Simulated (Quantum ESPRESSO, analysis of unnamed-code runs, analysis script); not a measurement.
Computed results, one entry a study.

## Where H_Al puts its levels in AlH3 (R-3c) (Quantum ESPRESSO)

The cell holds 64 atoms: 15 Al and 49 H. Its edges and angles: a = 9.315 Å, b = 9.315 Å, c = 9.315 Å, α = 55.6°, β = 55.6°, γ = 55.6°. It derives from AlH3 (space group R-3c). Nearest the centre at fractional (0.500, 0.500, 0.500): H58 at 1.41 Å, H23 at 1.45 Å, H38 at 1.60 Å, H28 at 1.72 Å, H13 at 1.78 Å, H43 at 1.81 Å, H56 at 1.87 Å, H52 at 3.05 Å. The cell carries charge −1.

| Property | Result |
| --- | --- |
| method | Quantum ESPRESSO plane-wave DFT, PBEsol, GBRV 1.5 PBEsol potentials; relaxation of all atoms of a defect supercell at fixed charge in a uniform background (and 2 further levels or steps) |
| program | Quantum ESPRESSO 7.5 and analysis script |
| settings of one run | k points one point (1/4, 1/4, 1/4), cutoff 544.228 eV, 52 bands, potential files H: h_pbesol_v1.4.uspp.F.UPF, Al: al_pbesol_v1.uspp.F.UPF, valence H: 1.0, Al: 3.0 e, potential kinds H: us, Al: us, pp set GBRV 1.5 PBEsol, ecut scale 0.9, twin task dl-e4a0011b758f1fe2, cell from relaxed with Quantum ESPRESSO at this level in an earlier run |
| cost | 9 runs, 48 min in all on 4 MPI ranks of Arm Neoverse V2, shared host (the runs of this entry) |
| notes | The cell carries charge −1 in a uniform background. The program’s warnings: negative rho and the system is metallic, specify occupations. Runs at charge 0, +1 and +2 gave no result, so steps to that charge are missing. What this leaves open: periodic copies of the defect are only 8.7 Å apart; PBEsol makes the gap too small and tends to spread out bound carriers; force components of up to 0.13 eV/Å remain in a run at the final settings. |
| gap of the host | 2.31 eV |
| level (minus 1/minus 2) | 1.79 eV above the valence top |
| formation energy at charge minus 2, Fermi level at the valence top, the exchanged atoms from their elements | 7.93 eV |

With Quantum ESPRESSO, H_Al has (−1/−2) at 1.79 eV above the valence top, in a gap of 2.31 eV (charges −2 to −1 were run). The largest correction, 1.349 eV at charge −2, is 0.823 eV from the point charge and 0.526 eV from the shift.

[Hosts, paths, dates, database ids (printed as entryN), source tags and the programs' standing remarks are cut or masked in the printed files.]
